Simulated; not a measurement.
# Zn (P6_3/mmc, 2 atoms in the cell): optical mode 1 E2g against strain, fitted and tested on a withheld row

The database entry behind the starting cell differs from later determinations by our own check (about 0.3 % long), so it need not match the best structure at ambient conditions.

System: Zn (P6_3/mmc, 2 atoms in the cell), 2 Zn in the cell. From the study “Zn (P6_3/mmc, 2 atoms in the cell) under uniaxial strain along c”.

Method: DFT LDA, scalar-relativistic, plane waves, PAW; PAW set soft_1. Settings shared by all rows: cutoff 420 eV. These are harmonic frequencies at zero temperature: anharmonic shifts, linewidths and thermal expansion are left out. The PAW files were made for PBE; the program adapts parts of them to the functional of the run, but their partial waves stay those of PBE, an approximation that was not tested in this session. Only the zone centre was solved, so an instability at another wavevector cannot show here.

Optical modes are counted from below at rest and tracked from member to member by their patterns, and modes that stay within 0.3 cm⁻¹ of each other stand once; labels, where given, are those at rest; the edges not held and the atoms are relaxed in each cell; all runs use 18×18×10 k points and Methfessel-Paxton smearing of 0.2 eV.

The table, with one value held back:

```
strain (%)  optical mode 1 E2g (cm⁻¹)
        -4                      83.29
        -3                      81.49
        -2                      79.38
        -1                      77.09
         0                      74.76
         1                      72.63
         2                          ?
         3                      68.44
         4                      66.09
```

Q: Choose a law, fit it, and give the withheld optical mode 1 E2g (strain = 2 %).

**Law.** A mode that keeps its pattern shifts smoothly with strain, linearly at first; a cubic holds the slope and its change. In symbols, ω = c0 + c1 x + c2 x² + c3 x³, x in %, with optical mode 1 E2g in cm⁻¹.

**Fit.** Least squares on 8 rows gives c0 = 74.8927, c1 = -2.2423, c2 = -0.0072975 and c3 = 0.005963.

```
strain (%)  computed     fit  computed − fit
        -4     83.29  83.364          -0.074
        -3     81.49  81.393           0.097
        -2     79.38  79.300           0.080
        -1     77.09  77.122          -0.032
         0     74.76  74.893          -0.133
         1     72.63  72.649          -0.019
         3     68.44  68.261           0.179
         4     66.09  66.188          -0.098
```

At zero strain the mode shifts by -2.24 cm⁻¹, or -2.99 %, for each percent of strain.

**Prediction.** At strain = 2 % the law predicts 70.427 cm⁻¹. The computed value is 70.61 cm⁻¹, 0.183 above the prediction (0.3 % of it). The row lies between fitted rows, so this is an interpolation. The miss is 1.8 times the rms residual of the fit, 0.101.

Wall times in the study that this comes from, which may hold more runs than are used here (LDA, Zn, 2 atoms, cutoff 420 eV), all on 4 threads of Arm Neoverse V2, shared host:

| run | k-mesh | runs | wall time |
| --- | --- | --- | --- |
| cell relaxation | 9×9×4 | 1 | 1.7 s |
| cell relaxation | 18×18×10 | 10 | 4.7 to 14 s each |
| DFPT phonons | 18×18×10 | 9 | 15 to 17 s each |

[Logs are printed without paths, hosts, clocks, repeated set-up lines and the standing remarks that a program may print on its own settings, such as how far it seeks lower states.]

[Hosts, paths, dates, database ids (printed as entryN), source tags and the programs' standing remarks are cut or masked in the printed files.]
